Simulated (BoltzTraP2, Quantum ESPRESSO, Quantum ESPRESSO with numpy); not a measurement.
# InP: deformation potentials from strained cells, part 2 of 2

What does a small strain do to the gap and valleys of InP?

Quantum ESPRESSO 7.5; DFT LDA, scalar-relativistic, plane waves, GBRV ultrasoft pseudopotentials.

So far. Step 6 (Ground state of the strained cell: uniform, -1 %): The run ends at a pressure of 0.23 GPa. Step 8 (Ground state of the strained cell: along z, +1 %): The run ends at a pressure of -2.50 GPa.

The database entry behind the starting cell differs from later determinations by our own check (0.1 to 0.3 % short, probably kX units), so it need not match the best structure at ambient conditions.

## Step 10: Ground state of the strained cell: along z, -1 %

The opposite sign, so that central differences cancel the even orders.

The cell differs from the one that the last finished run ended in (a 4.165 → 4.124 Å, b 4.165 → 4.124 Å, α 60.2 → 59.8°, β 60.2 → 59.8°, γ 59.7 → 60.3°).

scf.in

```
&control
   calculation = 'scf'
   prefix = 'x'
   outdir = './tmp'
   pseudo_dir = './pseudo'
   tprnfor = .true.
   tstress = .true.
/
&system
   ibrav = 0
   nat = 2
   ntyp = 2
   ecutwfc = 40.0
   ecutrho = 240.0
   occupations = 'fixed'
   nbnd = 11
/
&electrons
   conv_thr = 1.0d-10
   mixing_beta = 0.7
   electron_maxstep = 100
/
ATOMIC_SPECIES
 In    114.8180  In.upf
 P      30.9738  P.upf
CELL_PARAMETERS angstrom
     0.000000000    2.930500000    2.901195000
     2.930500000    0.000000000    2.901195000
     2.930500000    2.930500000    0.000000000
ATOMIC_POSITIONS crystal
 In     0.000000000   0.000000000   0.000000000
 P      0.250000000   0.250000000   0.250000000
K_POINTS automatic
 8 8 8 0 0 0
```

Command:

```console
> OMP_NUM_THREADS=1 mpirun -n 4 pw.x -nk 4 -in scf.in > scf.out
```

Log:

```text
[banner, memory and clock lines left out]
Program PWSCF v.7.5

     Message from routine setup:
     using ibrav=0 with symmetry is DISCOURAGED, use correct ibrav instead

     G-vector sticks info

     bravais-lattice index     =            0
     lattice parameter (alat)  =       7.7926  a.u.
     unit-cell volume          =     336.2691 (a.u.)^3
     number of atoms/cell      =            2
     number of atomic types    =            2
     number of electrons       =        18.00
[...]
atom    2 type  2   force =     0.00000000   -0.00000000    0.00000000

     Total force =     0.000000     Total SCF correction =     0.000000

     Computing stress (Cartesian axis) and pressure

          total   stress  (Ry/bohr**3)                   (kbar)     P=      -12.03
  -0.00009166  -0.00000000  -0.00000000          -13.48       -0.00       -0.00
  -0.00000000  -0.00009166   0.00000000           -0.00      -13.48        0.00
   0.00000000  -0.00000000  -0.00006211            0.00       -0.00       -9.14

     XML data file, charge density, pseudopotentials, collected wavefunctions
[key lines of the parts left out:]
!    total energy              =    -148.70344566 Ry
convergence has been achieved in  10 iterations
```

Run time: 4.8 s. Hardware: 4 MPI ranks of Arm Neoverse V2, shared host; peak memory 0.25 GiB; 19 s of CPU time.

The run ends at a pressure of -1.20 GPa.

## Step 11: Strained cell: along z, -1 %

bands.in

```
&control
  verbosity = 'high'
   calculation = 'bands'
   prefix = 'x'
   outdir = './tmp'
   pseudo_dir = './pseudo'
/
&system
  nbnd = 17
   ibrav = 0
   nat = 2
   ntyp = 2
   ecutwfc = 40.0
   ecutrho = 240.0
   occupations = 'fixed'
/
&electrons
  diago_full_acc = .true.
  diago_thr_init = 1.0d-9
   conv_thr = 1.0d-10
   mixing_beta = 0.7
   electron_maxstep = 100
/
ATOMIC_SPECIES
 In    114.8180  In.upf
 P      30.9738  P.upf
CELL_PARAMETERS angstrom
     0.000000000    2.930500000    2.901195000
     2.930500000    0.000000000    2.901195000
     2.930500000    2.930500000    0.000000000
ATOMIC_POSITIONS crystal
 In     0.000000000   0.000000000   0.000000000
 P      0.250000000   0.250000000   0.250000000
K_POINTS crystal
 2
   0.000000000  0.000000000  0.000000000 1
   0.000000000  0.000000000  0.000000000 1
```

Command:

```console
> OMP_NUM_THREADS=1 mpirun -n 4 pw.x -nk 4 -in bands.in > bands.out
```

Log:

```text
[banner, memory and clock lines left out]
Program PWSCF v.7.5

     Atomic positions and unit cell read from directory:
     ./tmp/x.save/

     Message from routine setup:
     using ibrav=0 with symmetry is DISCOURAGED, use correct ibrav instead

     Message from routine divide_et_impera:
     suboptimal parallelization: some nodes have no k-points

     G-vector sticks info

     bravais-lattice index     =            0
     lattice parameter (alat)  =       7.7926  a.u.
     unit-cell volume          =     336.2691 (a.u.)^3
     number of atoms/cell      =            2
[...]
Davidson diagonalization with overlap

     Computing kpt #:     1  of     1 on this pool

     ethr =  1.00E-09,  avg # of iterations = 37.0

     End of band structure calculation

          k = 0.0000 0.0000 0.0000 (  1451 PWs)   bands (ev):

    -7.3185  -7.3185  -7.3145  -7.1573  -7.1572  -4.7793   6.8484   6.8484
     6.8965   7.3744  10.7947  10.8108  10.8108  15.1434  16.2303  16.3822
    17.8064

          k = 0.0000 0.0000 0.0000 (  1451 PWs)   bands (ev):

    -7.3185  -7.3185  -7.3145  -7.1573  -7.1572  -4.7793   6.8484   6.8484
     6.8965   7.3744  10.7947  10.8108  10.8108  15.1434  16.2303  16.3822
    17.8064

     XML data file, pseudopotentials, collected wavefunctions
```

Run time: 1.1 s. Hardware: 4 MPI ranks; peak memory 0.25 GiB; 4.2 s of CPU time.

From the highest filled level of the list; bands 1 to 9 are filled. Levels at the listed points:

```
k1  k2  k3  band 7 (eV)  band 8 (eV)  band 9 (eV)  band 10 (eV)  band 11 (eV)  band 12 (eV)
 0   0   0      -0.0481      -0.0481            0        0.4779         3.898         3.914
 0   0   0      -0.0481      -0.0481            0        0.4779         3.898         3.914
```

## Step 12: Ground state of the strained cell: shear along [111], +1 %

A shear along [111] gives the trigonal potential and C44. The ions follow it, since the sublattices can shift against each other.

The cell differs from the one that the last finished run ended in (a 4.124 → 4.186 Å, b 4.124 → 4.186 Å, c 4.144 → 4.186 Å, α 59.8 → 58.7°, β 59.8 → 58.7°, γ 60.3 → 58.7°).

relax.in

```
&control
   calculation = 'relax'
   prefix = 'x'
   outdir = './tmp'
   pseudo_dir = './pseudo'
   tprnfor = .true.
   tstress = .true.
   forc_conv_thr = 2.0d-05
   etot_conv_thr = 1.0d-07
   nstep = 40
/
&system
   ibrav = 0
   nat = 2
   ntyp = 2
   ecutwfc = 40.0
   ecutrho = 240.0
   occupations = 'fixed'
   nbnd = 11
/
&electrons
   conv_thr = 1.0d-10
   mixing_beta = 0.7
   electron_maxstep = 100
/
&ions
/
ATOMIC_SPECIES
 In    114.8180  In.upf
 P      30.9738  P.upf
CELL_PARAMETERS angstrom
     0.058610000    2.959805000    2.959805000
     2.959805000    0.058610000    2.959805000
     2.959805000    2.959805000    0.058610000
ATOMIC_POSITIONS crystal
 In     0.000000000   0.000000000   0.000000000
 P      0.250000000   0.250000000   0.250000000
K_POINTS automatic
 8 8 8 0 0 0
```

Command:

```console
> OMP_NUM_THREADS=1 mpirun -n 4 pw.x -nk 4 -in relax.in > relax.out
```

Log:

```text
[banner, memory and clock lines left out]
Program PWSCF v.7.5

     Message from routine setup:
     using ibrav=0 with symmetry is DISCOURAGED, use correct ibrav instead

     G-vector sticks info

     bravais-lattice index     =            0
     lattice parameter (alat)  =       7.9108  a.u.
     unit-cell volume          =     339.5645 (a.u.)^3
     number of atoms/cell      =            2
     number of atomic types    =            2
     number of electrons       =        18.00
[...]
Gradient error          =      4.1E-06 Ry/Bohr

     bfgs converged in   5 scf cycles and   4 bfgs steps
     (criteria: energy <  1.0E-07 Ry, force <  2.0E-05 Ry/Bohr)

     End of BFGS Geometry Optimization

     Final energy             =    -148.7026501628 Ry

     File ./tmp/x.bfgs deleted, as requested
Begin final coordinates

ATOMIC_POSITIONS (crystal)
In               0.0015691099        0.0015691099        0.0015691099
P                0.2484308901        0.2484308901        0.2484308901
End final coordinates

     XML data file, charge density, pseudopotentials, collected wavefunctions
[key lines of the parts left out:]
!    total energy              =    -148.70265016 Ry
convergence has been achieved in   4 iterations
```

Elapsed: 16 s, on 4 MPI ranks; peak memory 0.25 GiB.

The relaxation ends 1.9 meV an atom lower, with a largest force of 1.8e-4 eV/Å.

## Step 13: Strained cell: shear along [111], +1 %

bands.in: that of step 11 with these lines changed.

```diff
@@ -27,8 +27,8 @@
 CELL_PARAMETERS angstrom
-     0.000000000    2.930500000    2.901195000
-     2.930500000    0.000000000    2.901195000
-     2.930500000    2.930500000    0.000000000
+     0.058610000    2.959805000    2.959805000
+     2.959805000    0.058610000    2.959805000
+     2.959805000    2.959805000    0.058610000
 ATOMIC_POSITIONS crystal
- In     0.000000000   0.000000000   0.000000000
- P      0.250000000   0.250000000   0.250000000
+ In     0.001569110   0.001569110   0.001569110
+ P      0.248430890   0.248430890   0.248430890
 K_POINTS crystal
```

Command:

```console
> OMP_NUM_THREADS=1 mpirun -n 4 pw.x -nk 4 -in bands.in > bands.out
```

Log:

```text
[banner, memory and clock lines left out]
Program PWSCF v.7.5

     Atomic positions and unit cell read from directory:
     ./tmp/x.save/

     Message from routine setup:
     using ibrav=0 with symmetry is DISCOURAGED, use correct ibrav instead

     Message from routine divide_et_impera:
     suboptimal parallelization: some nodes have no k-points

     G-vector sticks info

     bravais-lattice index     =            0
     lattice parameter (alat)  =       7.9108  a.u.
     unit-cell volume          =     339.5645 (a.u.)^3
     number of atoms/cell      =            2
[...]
Davidson diagonalization with overlap

     Computing kpt #:     1  of     1 on this pool

     ethr =  1.00E-09,  avg # of iterations = 58.0

     End of band structure calculation

          k = 0.0000 0.0000 0.0000 (  1447 PWs)   bands (ev):

    -7.4209  -7.4209  -7.4187  -7.2659  -7.2659  -4.8349   6.6021   6.8065
     6.8065   7.1770  10.4975  10.7931  10.7931  14.9832  16.1701  16.1701
    17.6612

          k = 0.0000 0.0000 0.0000 (  1447 PWs)   bands (ev):

    -7.4209  -7.4209  -7.4187  -7.2659  -7.2659  -4.8349   6.6021   6.8065
     6.8065   7.1770  10.4975  10.7931  10.7931  14.9832  16.1701  16.1701
    17.6612

     XML data file, pseudopotentials, collected wavefunctions
```

The job ended after 1.2 s (4 MPI ranks; peak memory 0.25 GiB; 4.5 s of CPU time).

From the highest filled level of the list; bands 1 to 9 are filled. Levels at the listed points:

```
k1  k2  k3  band 7 (eV)  band 8 (eV)  band 9 (eV)  band 10 (eV)  band 11 (eV)  band 12 (eV)
 0   0   0      -0.2044            0            0        0.3705         3.691         3.987
 0   0   0      -0.2044            0            0        0.3705         3.691         3.987
```

## Step 14: Ground state of the strained cell: shear along [111], -1 %

The opposite sign, so that central differences cancel the even orders.

The cell differs from the one that the last finished run ended in (a 4.186 → 4.103 Å, b 4.186 → 4.103 Å, c 4.186 → 4.103 Å, α 58.7 → 61.3°, β 58.7 → 61.3°, γ 58.7 → 61.3°).

relax.in: that of step 12 with these lines changed.

```diff
@@ -31,5 +31,5 @@
 CELL_PARAMETERS angstrom
-     0.058610000    2.959805000    2.959805000
-     2.959805000    0.058610000    2.959805000
-     2.959805000    2.959805000    0.058610000
+    -0.058610000    2.901195000    2.901195000
+     2.901195000   -0.058610000    2.901195000
+     2.901195000    2.901195000   -0.058610000
 ATOMIC_POSITIONS crystal
```

Command:

```console
> OMP_NUM_THREADS=1 mpirun -n 4 pw.x -nk 4 -in relax.in > relax.out
```

Log:

```text
[banner, memory and clock lines left out]
Program PWSCF v.7.5

     Message from routine setup:
     using ibrav=0 with symmetry is DISCOURAGED, use correct ibrav instead

     G-vector sticks info

     bravais-lattice index     =            0
     lattice parameter (alat)  =       7.7542  a.u.
     unit-cell volume          =     339.5632 (a.u.)^3
     number of atoms/cell      =            2
     number of atomic types    =            2
     number of electrons       =        18.00
[...]
Gradient error          =      1.5E-06 Ry/Bohr

     bfgs converged in   5 scf cycles and   4 bfgs steps
     (criteria: energy <  1.0E-07 Ry, force <  2.0E-05 Ry/Bohr)

     End of BFGS Geometry Optimization

     Final energy             =    -148.7026636277 Ry

     File ./tmp/x.bfgs deleted, as requested
Begin final coordinates

ATOMIC_POSITIONS (crystal)
In              -0.0017336560       -0.0017336560       -0.0017336560
P                0.2517336560        0.2517336560        0.2517336560
End final coordinates

     XML data file, charge density, pseudopotentials, collected wavefunctions
[key lines of the parts left out:]
!    total energy              =    -148.70266363 Ry
convergence has been achieved in   4 iterations
```

The job ended after 15 s (4 MPI ranks; peak memory 0.25 GiB; 61 s of CPU time).

The relaxation ends 2.5 meV an atom lower, with a largest force of 6.7e-5 eV/Å.

## Step 15: Strained cell: shear along [111], -1 %

bands.in: that of step 13 with these lines changed.

```diff
@@ -27,8 +27,8 @@
 CELL_PARAMETERS angstrom
-     0.058610000    2.959805000    2.959805000
-     2.959805000    0.058610000    2.959805000
-     2.959805000    2.959805000    0.058610000
+    -0.058610000    2.901195000    2.901195000
+     2.901195000   -0.058610000    2.901195000
+     2.901195000    2.901195000   -0.058610000
 ATOMIC_POSITIONS crystal
- In     0.001569110   0.001569110   0.001569110
- P      0.248430890   0.248430890   0.248430890
+ In    -0.001733656  -0.001733656  -0.001733656
+ P      0.251733656   0.251733656   0.251733656
 K_POINTS crystal
```

Command:

```console
> OMP_NUM_THREADS=1 mpirun -n 4 pw.x -nk 4 -in bands.in > bands.out
```

Log:

```text
[banner, memory and clock lines left out]
Program PWSCF v.7.5

     Atomic positions and unit cell read from directory:
     ./tmp/x.save/

     Message from routine setup:
     using ibrav=0 with symmetry is DISCOURAGED, use correct ibrav instead

     Message from routine divide_et_impera:
     suboptimal parallelization: some nodes have no k-points

     G-vector sticks info

     bravais-lattice index     =            0
     lattice parameter (alat)  =       7.7542  a.u.
     unit-cell volume          =     339.5632 (a.u.)^3
     number of atoms/cell      =            2
[...]
Davidson diagonalization with overlap

     Computing kpt #:     1  of     1 on this pool

     ethr =  1.00E-09,  avg # of iterations = 56.0

     End of band structure calculation

          k = 0.0000 0.0000 0.0000 (  1453 PWs)   bands (ev):

    -7.4211  -7.4197  -7.4197  -7.2658  -7.2658  -4.8347   6.6785   6.6785
     6.8538   7.1830  10.5787  10.5787  10.9244  14.9835  16.1698  16.1698
    17.6962

          k = 0.0000 0.0000 0.0000 (  1453 PWs)   bands (ev):

    -7.4211  -7.4197  -7.4197  -7.2658  -7.2658  -4.8347   6.6785   6.6785
     6.8538   7.1830  10.5787  10.5787  10.9244  14.9835  16.1698  16.1698
    17.6962

     XML data file, pseudopotentials, collected wavefunctions
```

Wall time 1.2 s (4 MPI ranks); peak memory 0.25 GiB.

From the highest filled level of the list; bands 1 to 9 are filled. Levels at the listed points:

```
k1  k2  k3  band 7 (eV)  band 8 (eV)  band 9 (eV)  band 10 (eV)  band 11 (eV)  band 12 (eV)
 0   0   0      -0.1753      -0.1753            0        0.3292         3.725         3.725
 0   0   0      -0.1753      -0.1753            0        0.3292         3.725         3.725
```

## Step 16: Deformation potentials

Levels of different cells share no zero. Differences between bands need none; single edges are taken against the potential at the nuclei and a deep semicore band.

This step: DFT LDA, scalar-relativistic, plane waves, GBRV ultrasoft pseudopotentials (Quantum ESPRESSO with numpy post-processing).

Numbers from this step:

| Quantity | Value |
| --- | --- |
| bulk modulus | 64.9 GPa |
| conduction volume potential | -7.992 eV, from the deepest semicore band |
| valence volume potential | -2.646 eV, from the deepest semicore band |
| C11 | 94.4 GPa |
| C12 | 49.9 GPa |
| C44 | 45 GPa |
| shear deformation potential b | -1.608 eV (Bir-Pikus, valence band at Γ) |
| shear deformation potential d | -3.654 eV (Bir-Pikus, valence band at Γ) |
| effective acoustic potentials | 7.99, 6 eV, electrons and holes, as the scattering model takes them: the volume part, with a shear part where a uniaxial potential or b and d were obtained; below cubic symmetry the r.m.s. over the strain directions that were run, each counted once |
| volume deformation potential of the gap | -5.345 eV, dE_gap/dlnV |
| pressure coefficient of the gap | 82.4 meV/GPa |

Central differences at +-0.01; hydro per unit volume strain; trig: xy = yz = xz; mean over a degenerate set; potential at the nuclei: smooth potential under a Gaussian of 0.2 Å, mean over atoms; neither reference gives absolute potentials. Deformation, by row:

```
strain        band  point  kx (Å⁻¹)  ky (Å⁻¹)  kz (Å⁻¹)  dE/d(strain), from the electrostatic potential at the nuclei (eV)  the same from the deepest semicore band (eV)  lowest branch less the mean (eV)  highest branch less the mean (eV)
 hydro  conduction      Γ         0         0         0                                                                 -6                                        -7.992                                 -                                  -
 hydro     valence      Γ         0         0         0                                                             -0.654                                        -2.646                                 0                                  0
    zz  conduction      Γ         0         0         0                                                             -6.001                                        -7.991                                 -                                  -
    zz     valence      Γ         0         0         0                                                              -0.65                                         -2.64                            -3.216                              1.608
  trig  conduction      Γ         0         0         0                                                               -0.3                                        -0.293                                 -                                  -
  trig     valence      Γ         0         0         0                                                              0.071                                         0.078                            -12.66                              6.329
```

One per cent more volume, by uniform scaling, moves the gap of 0.46 eV by -53 meV.

## Step 17: What came out

```yaml
bulk_modulus: 64.9 GPa
conduction_volume_potential: -7.992 eV, from the deepest semicore band
valence_volume_potential: -2.646 eV, from the deepest semicore band
c11: 94.4 GPa
c12: 49.9 GPa
c44: 45 GPa
shear_deformation_potential_b: -1.608 eV (Bir-Pikus, valence band at Γ)
shear_deformation_potential_d: -3.654 eV (Bir-Pikus, valence band at Γ)
effective_acoustic_potentials: 7.99, 6 eV, electrons and holes, as the scattering model takes them: the volume part, with a shear part where a uniaxial potential or b and d were obtained; below cubic symmetry the r.m.s. over the strain directions that were run, each counted once
volume_deformation_potential_of_the_gap: -5.345 eV, dE_gap/dlnV
pressure_coefficient_of_the_gap: 82.4 meV/GPa
```

**Reading.** The gap changes by -5.34 eV per unit of uniform volume strain, and by 82 meV per GPa of hydrostatic pressure. Uniform shrinking of the cell opens the gap. Differences between bands need no reference. Shifts of a single edge depend on the reference, and neither one used here is absolute. Spin–orbit coupling is left out, which can shift and split bands of the heavier elements.

[Launcher and loader lines and one remark on files are left out of these logs.]

[Logs are printed without paths, hosts, clocks, repeated set-up lines and the standing remarks that a program may print on its own settings, such as how far it seeks lower states.]

[Hosts, paths, dates, database ids (printed as entryN), source tags and the programs' standing remarks are cut or masked in the printed files.]
